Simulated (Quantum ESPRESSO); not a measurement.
# Monolayer T-PtSe2, strain +5 %: surface electronic structure, part 4 of 5

Aim: the bands that angle-resolved photoemission would see on monolayer T-PtSe2, strain +5 %, and the vacuum level. Spin–orbit coupling is left out of the bands unless a step names it.

Quantum ESPRESSO 7.5; DFT, PBEsol, plane waves, ultrasoft GBRV pseudopotentials, scalar-relativistic.

So far, gap on the k-mesh (eV): step 3 (relaxing the atoms) 1.28; step 4 (self-consistent run) 0.955.

## Step 6: Bands by layer

The bands are solved at chosen points on the fixed potential, and their plane-wave coefficients give each state's share by layer.

File bands.in:

```
&control
  calculation = 'bands'
  prefix = 'pes'
  outdir = './tmp'
  pseudo_dir = './pp'
  verbosity = 'high'
/
&system
  ibrav = 0
  nat = 3
  ntyp = 2
  ecutwfc = 40.0
  ecutrho = 200.0
  occupations = 'smearing'
  nbnd = 22
  smearing = 'fd'
  degauss = 0.00147
/
&electrons
  conv_thr = 1.8e-08
  mixing_beta = 0.3
  electron_maxstep = 120
  mixing_mode = 'local-TF'
  diago_full_acc = .true.
/
ATOMIC_SPECIES
Se 78.9710 se_pbesol_v1.uspp.F.UPF
Pt 195.0840 pt_pbesol_v1.4.uspp.F.UPF
CELL_PARAMETERS angstrom
 3.910199930 0.000000000 0.000000000
 -1.955099970 3.386330900 0.000000000
 0.000000000 0.000000000 17.530998200
ATOMIC_POSITIONS crystal
Se 0.333333330 0.666666670 0.566779010
Pt 0.000000000 0.000000000 0.500000000
Se 0.666666670 0.333333330 0.433220990
K_POINTS crystal
48
 0.33333333 0.33333333 0.00000000 1
 0.31666667 0.31666667 0.00000000 1
 0.30000000 0.30000000 0.00000000 1
 0.28333333 0.28333333 0.00000000 1
 0.26666667 0.26666667 0.00000000 1
 0.25000000 0.25000000 0.00000000 1
 ! [... 40 more points ...]
 0.36666667 0.26666667 0.00000000 1
 0.35000000 0.30000000 0.00000000 1
```

On the command line:

```
$ OMP_NUM_THREADS=1 mpirun -n 4 pw.x -nk 4 -in bands.in > bands.out
```

The log of the run:

```text
[banner, memory and clock lines left out]
Program PWSCF v.7.5 starts

          URL

     Atomic positions and unit cell read from directory:
     ./tmp/pes.save/

     Message from routine setup:
     using ibrav=0 with symmetry is DISCOURAGED, use correct ibrav instead

     G-vector sticks info

     bravais-lattice index     =            0
     lattice parameter (alat)  =       7.3892  a.u.
     unit-cell volume          =    1566.5043 (a.u.)^3
     number of atoms/cell      =            3
     number of atomic types    =            2
     number of electrons       =        28.00
     number of Kohn-Sham states=           22
     kinetic-energy cutoff     =      40.0000  Ry
     charge density cutoff     =     200.0000  Ry
     Exchange-correlation= SLA  PW   PSX  PSC
                           (   1   4  10   8   0   0   0)

     celldm(1)=   7.389207  celldm(2)=   0.000000  celldm(3)=   0.000000
     celldm(4)=   0.000000  celldm(5)=   0.000000  celldm(6)=   0.000000

     crystal axes: (cart. coord. in units of alat)
               a(1) = (   1.000000   0.000000   0.000000 )
               a(2) = (  -0.500000   0.866025   0.000000 )
               a(3) = (   0.000000   0.000000   4.483402 )

     reciprocal axes: (cart. coord. in units 2 pi/alat)
               b(1) = (  1.000000  0.577351 -0.000000 )
               b(2) = (  0.000000  1.154701  0.000000 )
               b(3) = (  0.000000 -0.000000  0.223045 )

     PseudoPot. # 1 for Se read from file:
     ./pp/se_pbesol_v1.uspp.F.UPF
     Pseudo is Ultrasoft + core correction, Zval =  6.0
     Generated by new atomic code, or converted to UPF format
     Using radial grid of  877 points,  6 beta functions with:
                l(1) =   0
                l(2) =   0
                l(3) =   1
                l(4) =   1
                l(5) =   2
                l(6) =   2
     Q(r) pseudized with  8 coefficients,  rinner =    1.300   1.300   1.300
                                                       1.300   1.300

     PseudoPot. # 2 for Pt read from file:
     ./pp/pt_pbesol_v1.4.uspp.F.UPF
     Pseudo is Ultrasoft + core correction, Zval = 16.0
     Generated by new atomic code, or converted to UPF format
     Using radial grid of  985 points,  6 beta functions with:
                l(1) =   0
                l(2) =   0
                l(3) =   1
                l(4) =   1
                l(5) =   2
                l(6) =   2
     Q(r) pseudized with  8 coefficients,  rinner =    1.300   1.300   1.300
                                                       1.300   1.300

     atomic species   valence    mass     pseudopotential
     Se                6.00    78.97100     Se( 1.00)
     Pt               16.00   195.08400     Pt( 1.00)

     12 Sym. Ops., with inversion, found

                                    s                        frac. trans.

      isym =  1     identity

 cryst.   s( 1) = (     1          0          0      )
                  (     0          1          0      )
                  (     0          0          1      )

 cart.    s( 1) = (  1.0000000  0.0000000  0.0000000 )
                  (  0.0000000  1.0000000  0.0000000 )
                  (  0.0000000  0.0000000  1.0000000 )

      isym =  2     180 deg rotation - cart. axis [1,0,0]

 cryst.   s( 2) = (     1          0          0      )
                  (    -1         -1          0      )
                  (     0          0         -1      )

 cart.    s( 2) = (  1.0000000  0.0000000  0.0000000 )
                  (  0.0000000 -1.0000000  0.0000000 )
                  (  0.0000000  0.0000000 -1.0000000 )

      isym =  3     120 deg rotation - cryst. axis [0,0,1]

 cryst.   s( 3) = (     0          1          0      )
                  (    -1         -1          0      )
                  (     0          0          1      )

 cart.    s( 3) = ( -0.5000000 -0.8660258  0.0000000 )
                  (  0.8660250 -0.5000000  0.0000000 )
                  (  0.0000000  0.0000000  1.0000000 )

      isym =  4     120 deg rotation - cryst. axis [0,0,-1]

 cryst.   s( 4) = (    -1         -1          0      )
                  (     1          0          0      )
                  (     0          0          1      )

 cart.    s( 4) = ( -0.5000000  0.8660258  0.0000000 )
                  ( -0.8660250 -0.5000000  0.0000000 )
                  (  0.0000000  0.0000000  1.0000000 )

      isym =  5     180 deg rotation - cryst. axis [0,1,0]

 cryst.   s( 5) = (    -1         -1          0      )
[...]
cart.    s( 5) = ( -0.5000000 -0.8660258  0.0000000 )
[...]
isym =  6     180 deg rotation - cryst. axis [1,1,0]

 cryst.   s( 6) = (     0          1          0      )
[...]
cart.    s( 6) = ( -0.5000000  0.8660258  0.0000000 )
[...]
isym =  7     inversion

 cryst.   s( 7) = (    -1          0          0      )
[...]
cart.    s( 7) = ( -1.0000000 -0.0000000  0.0000000 )
[...]
isym =  8     inv. 180 deg rotation - cart. axis [1,0,0]

 cryst.   s( 8) = (    -1          0          0      )
[...]
cart.    s( 8) = ( -1.0000000 -0.0000000  0.0000000 )
[...]
isym =  9     inv. 120 deg rotation - cryst. axis [0,0,1]

 cryst.   s( 9) = (     0         -1          0      )
[...]
cart.    s( 9) = (  0.5000000  0.8660258  0.0000000 )
[...]
isym = 10     inv. 120 deg rotation - cryst. axis [0,0,-1]

 cryst.   s(10) = (     1          1          0      )
[...]
cart.    s(10) = (  0.5000000 -0.8660258  0.0000000 )
[...]
isym = 11     inv. 180 deg rotation - cryst. axis [0,1,0]

 cryst.   s(11) = (     1          1          0      )
                  (     0         -1          0      )
                  (     0          0          1      )

 cart.    s(11) = (  0.5000000  0.8660258  0.0000000 )
                  (  0.8660250 -0.5000000  0.0000000 )
                  (  0.0000000  0.0000000  1.0000000 )

      isym = 12     inv. 180 deg rotation - cryst. axis [1,1,0]

 cryst.   s(12) = (     0         -1          0      )
                  (    -1          0          0      )
                  (     0          0          1      )

 cart.    s(12) = (  0.5000000 -0.8660258  0.0000000 )
                  ( -0.8660250 -0.5000000  0.0000000 )
                  (  0.0000000  0.0000000  1.0000000 )

   Cartesian axes

     site n.     atom                  positions (alat units)
         1        Se     tau(   1) = (  -0.0000000   0.5773500   2.5410981  )
[...]
k(   13) = (   0.1333333   0.2309402   0.0000000), wk =   0.0416667
        k(   14) = (   0.1166667   0.2020727   0.0000000), wk =   0.0416667
        k(   15) = (   0.1000000   0.1732052   0.0000000), wk =   0.0416667
        k(   16) = (   0.0833333   0.1443376   0.0000000), wk =   0.0416667
[...]
cryst. coord.
[...]
k(   41) = (   0.4666667   0.0666667   0.0000000), wk =   0.0416667
        k(   42) = (   0.4500000   0.1000000   0.0000000), wk =   0.0416667
        k(   43) = (   0.4333333   0.1333333   0.0000000), wk =   0.0416667
        k(   44) = (   0.4166667   0.1666667   0.0000000), wk =   0.0416667
        k(   45) = (   0.4000000   0.2000000   0.0000000), wk =   0.0416667
        k(   46) = (   0.3833333   0.2333333   0.0000000), wk =   0.0416667
        k(   47) = (   0.3666667   0.2666667   0.0000000), wk =   0.0416667
        k(   48) = (   0.3500000   0.3000000   0.0000000), wk =   0.0416667

     Dense  grid:    74861 G-vectors     FFT dimensions: (  36,  36, 150)

     Smooth grid:    53539 G-vectors     FFT dimensions: (  30,  30, 135)

     Dynamical RAM for                 wfc:       2.25 MB

     Dynamical RAM for     wfc (w. buffer):       2.25 MB

     Dynamical RAM for           str. fact:       2.28 MB

     Dynamical RAM for           local pot:       0.00 MB

     Dynamical RAM for          nlocal pot:       5.51 MB

     Dynamical RAM for                qrad:       2.27 MB

     Dynamical RAM for          rho,v,vnew:       7.88 MB

     Dynamical RAM for           G-vectors:       4.69 MB

     Dynamical RAM for          h,s,v(r/c):       0.09 MB

     Dynamical RAM for          <psi|beta>:       0.02 MB

     Dynamical RAM for                 psi:       4.49 MB

     Dynamical RAM for                hpsi:       4.49 MB

     Dynamical RAM for                spsi:       4.49 MB

     Dynamical RAM for      wfcinit/wfcrot:       4.50 MB

     Dynamical RAM for           addusdens:      54.54 MB

     The potential is recalculated from file :
     ./tmp/pes.save/charge-density

     negative rho (up, down):  1.688E-01 0.000E+00
     Starting wfcs are   20 randomized atomic wfcs +    2 random wfcs

     Band Structure Calculation
     Davidson diagonalization with overlap

     Computing kpt #:     1  of    12 on this pool

     Computing kpt #:     2  of    12 on this pool

     Computing kpt #:     3  of    12 on this pool

     Computing kpt #:     4  of    12 on this pool

     Computing kpt #:     5  of    12 on this pool

     Computing kpt #:     6  of    12 on this pool

     Computing kpt #:     7  of    12 on this pool

     Computing kpt #:     8  of    12 on this pool

     Computing kpt #:     9  of    12 on this pool

     Computing kpt #:    10  of    12 on this pool

     Computing kpt #:    11  of    12 on this pool

     Computing kpt #:    12  of    12 on this pool

     ethr =  6.43E-11,  avg # of iterations = 75.6

     End of band structure calculation

          k = 0.3333 0.5774 0.0000 (  6630 PWs)   bands (ev):

   -54.4250 -54.4250 -54.1716 -14.0848 -14.0848  -7.0968  -6.3997  -6.3996
    -4.9907  -4.9907  -4.1501  -3.5023  -2.7504  -2.7504   0.1285   0.1285
     4.5265   6.5739   6.5952   6.5952   6.8301   7.4661

          k = 0.3167 0.5485 0.0000 (  6650 PWs)   bands (ev):

   -54.4253 -54.4247 -54.1717 -14.1116 -14.0642  -7.1080  -6.3980  -6.3709
    -4.9967  -4.9906  -4.1464  -3.5127  -2.8305  -2.6543   0.0922   0.1739
     4.5015   6.3094   6.5542   6.8044   6.9008   7.3215

          k = 0.3000 0.5196 0.0000 (  6662 PWs)   bands (ev):

   -54.4256 -54.4244 -54.1717 -14.1548 -14.0410  -7.1219  -6.3939  -6.3095
    -5.0059  -4.9989  -4.1365  -3.5236  -2.9172  -2.5246   0.0623   0.2235
     4.4436   5.9960   6.4846   6.9468   6.9876   7.1934

          k = 0.2833 0.4907 0.0000 (  6664 PWs)   bands (ev):

   -54.4257 -54.4240 -54.1717 -14.2148 -14.0150  -7.1160  -6.3902  -6.2465
    -5.0367  -4.9936  -4.1231  -3.5120  -2.9971  -2.3777   0.0402   0.2644
     4.3725   5.7077   6.3232   6.9351   6.9376   7.3366

          k = 0.2667 0.4619 0.0000 (  6689 PWs)   bands (ev):

   -54.4258 -54.4237 -54.1717 -14.2913 -13.9864  -7.0796  -6.3907  -6.2017
    -5.0778  -4.9808  -4.1100  -3.4666  -3.0542  -2.2241   0.0268   0.2849
     4.3004   5.4544   6.0807   6.8086   6.8870   7.1985

          k = 0.2500 0.4330 0.0000 (  6675 PWs)   bands (ev):

   -54.4258 -54.4234 -54.1718 -14.3827 -13.9553  -7.0098  -6.3995  -6.1840
    -5.1197  -4.9664  -4.0991  -3.3860  -3.0726  -2.0703   0.0233   0.2761
     4.2345   5.2389   5.8043   6.6200   6.7840   6.9540

          k = 0.2333 0.4041 0.0000 (  6675 PWs)   bands (ev):

   -54.4256 -54.4230 -54.1718 -14.4867 -13.9220  -6.9090  -6.4203  -6.1931
    -5.1517  -4.9622  -4.0883  -3.2741  -3.0414  -1.9210   0.0306   0.2329
     4.1791   5.0595   5.5224   6.3884   6.5387   6.8867

          k = 0.2167 0.3753 0.0000 (  6675 PWs)   bands (ev):

   -54.4254 -54.4227 -54.1719 -14.6003 -13.8868  -6.7844  -6.4549  -6.2216
    -5.1655  -4.9780  -4.0715  -3.1369  -2.9593  -1.7800   0.0501   0.1562
     4.1367   4.9101   5.2470   6.1407   6.2679   6.8981

          k = 0.2000 0.3464 0.0000 (  6699 PWs)   bands (ev):

[...]
4.1090   4.7822   4.9829   5.8905   6.0119   6.9324

          k = 0.1833 0.3175 0.0000 (  6697 PWs)   bands (ev):

[...]
4.0967   4.6660   4.7319   5.6442   5.7751   6.7832

          k = 0.1667 0.2887 0.0000 (  6719 PWs)   bands (ev):

[...]
4.0994   4.4941   4.5533   5.4059   5.5558   6.5527

          k = 0.1500 0.2598 0.0000 (  6723 PWs)   bands (ev):

[...]
4.1106   4.2722   4.4390   5.1808   5.3490   6.3498

          k = 0.1333 0.2309 0.0000 (  6723 PWs)   bands (ev):

[...]
4.0242   4.1617   4.3214   4.9800   5.1484   6.1855

          k = 0.1167 0.2021 0.0000 (  6723 PWs)   bands (ev):

[...]
3.8130   4.1668   4.2020   4.8277   4.9488   6.0601

          k = 0.1000 0.1732 0.0000 (  6741 PWs)   bands (ev):

[...]
3.5922   4.0836   4.1372   4.7478   4.7613   5.9684

          k = 0.0833 0.1443 0.0000 (  6715 PWs)   bands (ev):

[...]
3.3683   3.9684   4.0597   4.5463   4.7905   5.9026

[...]
k = 0.4667 0.3464 0.0000 (  6668 PWs)   bands (ev):

[...]
3.1952   4.7549   6.1966   6.4023   6.7431   6.8820

          k = 0.4500 0.3753 0.0000 (  6660 PWs)   bands (ev):

[...]
3.3286   5.0094   6.2769   6.4257   6.7005   6.9505

          k = 0.4333 0.4041 0.0000 (  6646 PWs)   bands (ev):

[...]
3.5095   5.3060   6.3915   6.4526   6.6272   7.0507

          k = 0.4167 0.4330 0.0000 (  6664 PWs)   bands (ev):

[...]
3.7276   5.6093   6.4643   6.5391   6.5485   7.1867

          k = 0.4000 0.4619 0.0000 (  6660 PWs)   bands (ev):

   -54.4262 -54.4235 -54.1717 -14.1419 -14.0971  -7.3410  -6.3516  -5.8737
    -5.0781  -4.9457  -4.0976  -3.7785  -2.7085  -2.6816   0.2314   0.2900
     3.9649   5.8929   6.4058   6.5401   6.7105   7.3589

          k = 0.3833 0.4907 0.0000 (  6654 PWs)   bands (ev):

   -54.4259 -54.4239 -54.1717 -14.1311 -14.0817  -7.2537  -6.3729  -6.0784
    -5.0492  -4.9661  -4.1181  -3.6754  -2.7504  -2.6479   0.1447   0.2530
     4.1940   6.1455   6.3469   6.5580   6.8852   7.4717

          k = 0.3667 0.5196 0.0000 (  6658 PWs)   bands (ev):

   -54.4256 -54.4243 -54.1717 -14.1181 -14.0724  -7.1730  -6.3880  -6.2497
    -5.0235  -4.9763  -4.1350  -3.5833  -2.7877  -2.6516   0.1027   0.2117
     4.3799   6.3473   6.3681   6.5714   7.0274   7.5107

          k = 0.3500 0.5485 0.0000 (  6638 PWs)   bands (ev):

   -54.4253 -54.4247 -54.1717 -14.1027 -14.0725  -7.1158  -6.3968  -6.3626
    -5.0030  -4.9836  -4.1462  -3.5215  -2.7953  -2.6880   0.1006   0.1692
     4.4925   6.4312   6.5569   6.5775   6.9955   7.3874

     XML data file, pseudopotentials, collected wavefunctions

                                        0.00s GPU  (     995 calls)
```

Wall time 53 s (4 MPI ranks of Arm Neoverse V1, shared host); 3.5 min of CPU time.

A(k,E), total over k along the path and E. Zero: valence-band maximum.

Ten even steps from '0' (0.04 eV⁻¹) to '9' (3.60 eV⁻¹), each cell a mean:
```
000000002434543433332111232000
000000000133333100011222100000
000000000001110000000000000000
000000000000000000000000000000
000000000135663211122333210000
122211123442124322222233455321
665566533200000221123321123566
000001121000000013320000000000
000001121000000011100000000000
000133335665456753331000000000
123211366557986566413321111111
753346410124333111463123456667
445541112320002321125754421234
444333332111111123334589876644
322221113566666643334443543223
777767765211001244554445667777
111111111100000112212343334211
566666544443334444566433333565
433456667666566676642100011234
232100001122322110013321223332
000000000000000000000012210000
000000000000000000000000000000
```
Columns: k along the path (Å⁻¹) from 0 to 2.53; rows upwards: E (eV) from -7.23 to 5.07.

A(k,E), top over k along the path and E. Zero: valence-band maximum.

Ten even steps from '_' (0.003 eV⁻¹) to '@' (0.428 eV⁻¹), each cell a mean:
```
______________..==##**######**%%**======--::::::--==::______
__________________::**######**::______..::------::__________
______________________..::::________________________________
________________________..__________________________________
__________________..::==++==--::........::::::--::..________
..::::::......::------......--::::::::::..::----==++++--::..
##**********++----::__________::::....::----::....::--++**##
__________....::..______________..----::____________________
__________..::--::..__________....--::______________________
______..========##%%##++==++##%%##++++++::__________________
..::----....--++====++%%@@%%**====++--..==++--::............
**++----==++--..____::------::..__..::==::..==++++**##******
----====::..____..::..______..::..____..------::::......::--
......________....________________..........::::....::::....
........________________________________..........::........
++++++====----::..______________....::------==++++==++++++++
____________......______________..........::--::::::::..____
::::::::::------==================------::....__......::::::
......::::--::::::..............::::::::..______________....
......__________________________________......____..........
______________________________________________..____________
____________________________________________________________
```
Columns: k along the path (Å⁻¹) from 0 to 2.53; rows upwards: E (eV) from -7.23 to 5.07.

(Continued in part 5 of 5.)

[Logs are printed without paths, hosts, clocks, repeated set-up lines and the standing remarks that a program may print on its own settings, such as how far it seeks lower states.]

[Hosts, paths, dates, database ids (printed as entryN), source tags and the programs' standing remarks are cut or masked in the printed files.]

[Maps of the electrostatic potential energy from the unnamed code leave out the sawtooth potential of an applied field or a dipole correction, so their vacuum need not be flat; work functions include it.]
